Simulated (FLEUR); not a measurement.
# How the functional moves the magnetism of MnPt3

One start of MnPt3 is run at each set of the functional.

Main program and level: FLEUR MaX-R8.1; several functionals; all-electron FLAPW, Dirac cores, scalar-relativistic bands.

Most raw output is cut from this account.

### Step 1. Starting point

Symmetry: Pm-3m, No. 221, cubic system. Conventional cell: a = 3.900 Å, b = 3.900 Å, c = 3.900 Å, α = 90.00°, β = 90.00°, γ = 90.00°. Mn has 12 Pt at 2.76 Å nearest. Pt has 4 Mn at 2.76 Å and 8 Pt at 2.76 Å nearest. Farther neighbours are not listed.

Coordinates:

```cif
data_structure
_symmetry_space_group_name_H-M 'P 1'
_symmetry_Int_Tables_number 1
_cell_length_a 3.9000
_cell_length_b 3.9000
_cell_length_c 3.9000
_cell_angle_alpha 90.000
_cell_angle_beta 90.000
_cell_angle_gamma 90.000
_cell_volume 59.32
loop_
_atom_site_label
_atom_site_type_symbol
_atom_site_fract_x
_atom_site_fract_y
_atom_site_fract_z
_atom_site_occupancy
Mn1 Mn 0.00000 0.00000 0.00000 1
Pt2 Pt 0.00000 0.50000 0.50000 1
Pt3 Pt 0.50000 0.00000 0.50000 1
Pt4 Pt 0.50000 0.50000 0.00000 1
```

### Step 2. Set 1 (LDA (VWN)), start ferro +

Each set takes another functional on the same cell and mesh.

inpgen writes inp.xml from crystal.txt; cutoffs, mixing, functional, smearing and local orbitals are then set in the file. The k list default-1 (kpts.xml, not shown) is a Γ-centred 8×8×8 mesh; where the ranks do not divide the number of points, some are split in two of half the weight.

The input, inp.xml:

```
<?xml version="1.0" encoding="UTF-8" standalone="no"?>
<fleurInput fleurInputVersion="0.39">
   <comment>
      MnPt3
   </comment>
   <calculationSetup>
      <cutoffs Kmax="3.6" Gmax="10.8" GmaxXC="10.8" numbands="0"/>
      <scfLoop itmax="90" minDistance="0.00002" maxIterBroyd="40" imix="Anderson" alpha="0.05" precondParam="0.0" spinf="2.0" sdNocoIR="T"/>
      <coreElectrons ctail="T" frcor="F" kcrel="0" coretail_lmax="0"/>
      <xcFunctional name="vwn" relativisticCorrections="F"/>
      <magnetism jspins="2"/>
      <soc l_soc="F" theta="0.0" phi="0.0" spav="F"/>
      <expertModes spex="0" secvar="F"/>
      <geometryOptimization l_f="F" forcealpha="1.0" forcemix="BFGS" epsdisp="0.00001" epsforce="0.00001"/>
      <ldaU l_linMix="F" mixParam="0.05" spinf="1.0"/>
   </calculationSetup>
   <cell>
      <bzIntegration valenceElectrons="63.0" mode="hist" fermiSmearingEnergy="0.00110248">
         <kPointListSelection listName="default-1"/>
         <xi:include xmlns:xi="http://www.w3.org/2001/XInclude" href="kpts.xml"> </xi:include>
      </bzIntegration>
      <xi:include xmlns:xi="http://www.w3.org/2001/XInclude" href="sym.xml"> </xi:include>
      <bulkLattice scale="1.0">
         <bravaisMatrix>
            <row-1>    7.3699318859399998     0.0000000000000000     0.0000000000000000</row-1>
            <row-2>    0.0000000000000000     7.3699318859399998     0.0000000000000000</row-2>
            <row-3>    0.0000000000000000     0.0000000000000000     7.3699318859399998</row-3>
         </bravaisMatrix>
      </bulkLattice>
   </cell>
   <atomSpecies>
      <species name="Manganese 3.500" element="Mn" atomicNumber="25">
         <mtSphere radius="2.54" gridPoints="839" logIncrement="0.015"/>
         <atomicCutoffs lmax="10" lnonsphr="8"/>
         <electronConfig flipSpins="F">
            <coreConfig>(1s1/2) (2s1/2) (2p1/2) (2p3/2)</coreConfig>
            <valenceConfig>(3s1/2) (3p1/2) (3p3/2) (4s1/2) (3d3/2) (3d5/2)</valenceConfig>
            <stateOccupation state="(3d3/2)" spinUp="1.25" spinDown="0.75"/>
            <stateOccupation state="(3d5/2)" spinUp="3.0" spinDown="0.0"/>
         </electronConfig>
         <energyParameters s="4" p="4" d="3" f="4"/>
         <lo type="SCLO" l="0" n="3" eDeriv="0"/>
         <lo type="SCLO" l="1" n="3" eDeriv="0"/>
      </species>
      <species name="Platinum (Pt)" element="Pt" atomicNumber="78">
         <mtSphere radius="2.54" gridPoints="839" logIncrement="0.016"/>
         <atomicCutoffs lmax="10" lnonsphr="8"/>
         <electronConfig flipSpins="F">
            <coreConfig>(1s1/2) (2s1/2) (2p1/2) (2p3/2) (3s1/2) (3p1/2) (3p3/2) (4s1/2) (3d3/2) (3d5/2) (4p1/2) (4p3/2) (5s1/2) (4d3/2) (4d5/2) (4f5/2) (4f7/2)</coreConfig>
            <valenceConfig>(5p1/2) (5p3/2) (6s1/2) (5d3/2) (5d5/2)</valenceConfig>
            <stateOccupation state="(6s1/2)" spinUp="0.500000" spinDown="0.500000"/>
            <stateOccupation state="(5d3/2)" spinUp="1.800000" spinDown="1.800000"/>
            <stateOccupation state="(5d5/2)" spinUp="2.700000" spinDown="2.700000"/>
         </electronConfig>
         <energyParameters s="6" p="6" d="5" f="5"/>
         <lo type="SCLO" l="1" n="5" eDeriv="0"/>
      </species>
   </atomSpecies>
   <atomGroups>
      <atomGroup species="Manganese 3.500">
         <relPos label="                   1">.0000000000 .0000000000 .0000000000</relPos>
         <force calculate="T" relaxXYZ="TTT"/>
      </atomGroup>
      <atomGroup species="Platinum (Pt)">
         <relPos label="                   2">.0000000000 1.000/2.000 1.000/2.000</relPos>
         <relPos label="                   3">1.000/2.000 .0000000000 1.000/2.000</relPos>
         <relPos label="                   4">1.000/2.000 1.000/2.000 .0000000000</relPos>
         <force calculate="T" relaxXYZ="TTT"/>
      </atomGroup>
   </atomGroups>
   <output dos="F" band="F" slice="F">
      <bandDOS minEnergy="-.5*Htr" maxEnergy="0.5*Htr" sigma="0.015" storeEVData="T"/>
      <plotting iplot="0" polar="F">
         <plot TwoD="T" vec1="  1.0  0.0  0.0" vec2="  0.0  1.0  0.0" vec3="  0.0  0.0  1.0" zero="  0.0  0.0  0.0" file="plot"/>
      </plotting>
      <moessbauerParams electricFieldGradient="F" isomerShift="F" coreHyperfine="F" valenceHyperfine="F"/>
   </output>
</fleurInput>
```

The input, crystal.txt:

```
MnPt3
&input film=F cartesian=F /
3.90000000000  0.00000000000  0.00000000000
0.00000000000  3.90000000000  0.00000000000
0.00000000000  0.00000000000  3.90000000000
1.8897261246
1.0 1.0 1.0

4
25 0.00000000000  0.00000000000  0.00000000000 : 3.500
78 0.00000000000  0.50000000000  0.50000000000
78 0.50000000000  0.00000000000  0.50000000000
78 0.50000000000  0.50000000000  0.00000000000

&kpt div1=8 div2=8 div3=8 gamma=T /
```

On the command line:

```
$ OMP_NUM_THREADS=1 inpgen -f crystal.txt > inpgen.log  # inp.xml is then edited as shown
$ OMP_NUM_THREADS=1 mpirun -n 4 fleur_MPI > fleur.log
```

The job ended after 47 s (4 MPI ranks of Arm Neoverse V1, shared host; peak memory 0.24 GiB).

Spin moment in the muffin-tin sphere by atom:

| atom | spin moment in the muffin-tin sphere (μB) |
| --- | --- |
| Mn1 | 3.74 |
| Pt2 | 0.14 |
| Pt3 | 0.14 |
| Pt4 | 0.14 |

Numbers from this step:

- free energy: -1536519.1469 eV
- program's band gap on this mesh (in a metal only a level spacing): 0.02306 eV
- magnetization: 4.162 μB
- final state: ferromagnetic

After 24 cycles the largest moment stands at 3.74 μB.

### Step 3. Set 2 (PBE), start ferro +

Edit inp.xml of step 2 so:

```diff
@@ -9,3 +9,3 @@
       <coreElectrons ctail="T" frcor="F" kcrel="0" coretail_lmax="0"/>
-      <xcFunctional name="vwn" relativisticCorrections="F"/>
+      <xcFunctional name="pbe" relativisticCorrections="F"/>
       <magnetism jspins="2"/>
```

crystal.txt is that of step 2.

Elapsed: 49 s, on 4 MPI ranks; peak memory 0.26 GiB; 3.2 min of CPU time.

Spin moment in the muffin-tin sphere by atom:

| atom | spin moment in the muffin-tin sphere (μB) |
| --- | --- |
| Mn1 | 3.82 |
| Pt2 | 0.13 |
| Pt3 | 0.13 |
| Pt4 | 0.13 |

Numbers from this step:

```yaml
free_energy: -1537413.1419 eV
program_s_band_gap_on_this_mesh_in_a_metal_only_a_level_spacing: 0 eV
magnetization: 4.196 μB
final_state: ferromagnetic
```

The largest moment moves by +0.09 μB from set 1, at 1.0 times its CPU time.

### Step 4. Set 3 (PBEsol), start ferro +

Edit inp.xml of step 3 so:

```diff
@@ -9,3 +9,3 @@
       <coreElectrons ctail="T" frcor="F" kcrel="0" coretail_lmax="0"/>
-      <xcFunctional name="pbe" relativisticCorrections="F"/>
+      <xcFunctional name="PBEs" relativisticCorrections="F"/>
       <magnetism jspins="2"/>
```

crystal.txt is that of step 3.

Elapsed: 51 s, on 4 MPI ranks; peak memory 0.26 GiB.

This step gave:

| Item | Value |
| --- | --- |
| free energy | -1536962.9386 eV |
| program's band gap on this mesh (in a metal only a level spacing) | 0 eV |
| magnetization | 4.187 μB |
| final state | ferromagnetic |
| largest moment | 3.804 μB |

The largest moment moves by -0.02 μB from set 2, at 1.0 times its CPU time.

### Step 5. Set 4 (revPBE), start ferro +

Edit inp.xml of step 4 so:

```diff
@@ -9,3 +9,3 @@
       <coreElectrons ctail="T" frcor="F" kcrel="0" coretail_lmax="0"/>
-      <xcFunctional name="PBEs" relativisticCorrections="F"/>
+      <xcFunctional name="rpbe" relativisticCorrections="F"/>
       <magnetism jspins="2"/>
```

crystal.txt is that of step 4.

It took 51 s on 4 MPI ranks; peak memory 0.25 GiB; 3.4 min of CPU time.

Read from the output:

```yaml
free_energy: -1537446.0753 eV
program_s_band_gap_on_this_mesh_in_a_metal_only_a_level_spacing: 0 eV
magnetization: 4.202 μB
final_state: ferromagnetic
largest_moment: 3.850 μB
```

The largest moment moves by +0.05 μB from set 3, at 1.0 times its CPU time.

### Step 6. Set 5 (Wu-Cohen GGA), start ferro +

Edit inp.xml of step 5 so:

```diff
@@ -9,3 +9,3 @@
       <coreElectrons ctail="T" frcor="F" kcrel="0" coretail_lmax="0"/>
-      <xcFunctional name="rpbe" relativisticCorrections="F"/>
+      <xcFunctional name="wc" relativisticCorrections="F"/>
       <magnetism jspins="2"/>
```

crystal.txt is that of step 5.

The job ended after 51 s (4 MPI ranks; peak memory 0.25 GiB; 3.4 min of CPU time).

Read from the output:

| Item | Value |
| --- | --- |
| free energy | -1537304.5266 eV |
| program's band gap on this mesh (in a metal only a level spacing) | 0 eV |
| magnetization | 4.184 μB |
| final state | ferromagnetic |
| largest moment | 3.806 μB |

The largest moment moves by -0.04 μB from set 4, at 1.0 times its CPU time.

### Step 7. Set 6 (PW91), start ferro +

Edit inp.xml of step 6 so:

```diff
@@ -9,3 +9,3 @@
       <coreElectrons ctail="T" frcor="F" kcrel="0" coretail_lmax="0"/>
-      <xcFunctional name="wc" relativisticCorrections="F"/>
+      <xcFunctional name="pw91" relativisticCorrections="F"/>
       <magnetism jspins="2"/>
```

crystal.txt is that of step 6.

Wall time 51 s (4 MPI ranks); peak memory 0.25 GiB; 3.4 min of CPU time.

This step gave:

- free energy: -1537566.8686 eV
- program's band gap on this mesh (in a metal only a level spacing): 0 eV
- magnetization: 4.190 μB
- final state: ferromagnetic
- largest moment: 3.826 μB

The largest moment moves by +0.02 μB from set 5, at 1.0 times its CPU time.

### Step 8. The sets together

List, by row:

| set | functional | state from the first start | moment, first (μB) | CPU time (s), all starts |
| --- | --- | --- | --- | --- |
| 1 | LDA (VWN) | ferromagnetic | 3.735 | 187.9 |
| 2 | PBE | ferromagnetic | 3.824 | 193.9 |
| 3 | PBEsol | ferromagnetic | 3.804 | 201.9 |
| 4 | revPBE | ferromagnetic | 3.85 | 202.5 |
| 5 | Wu-Cohen GGA | ferromagnetic | 3.806 | 203.9 |
| 6 | PW91 | ferromagnetic | 3.826 | 205.3 |

### Step 9. What came out

- range of the moment in the table, first start: 3.74 to 3.85 μB
- range of CPU time: 3.1 min to 3.4 min

**Reading.** For the first start the functionals give moments from 3.74 to 3.85 μB, so the choice is one of physics, not of convergence; all use the same cell, so differences in their own lattice constants don't enter. Only the parallel order fits this cell, so the list says nothing of other orders.

[Logs and program files are shortened in this print: banners, set-up blocks, solver, clock and traceback lines can be left out without a mark of their own.]

[Logs are printed without paths, hosts, clocks, repeated set-up lines and the standing remarks that a program may print on its own settings, such as how far it seeks lower states.]

[Hosts, paths, dates, database ids (printed as entryN), source tags and the programs' standing remarks are cut or masked in the printed files.]

[Where a cell is said to come from a database of computed structures, the database is the Materials Project.]
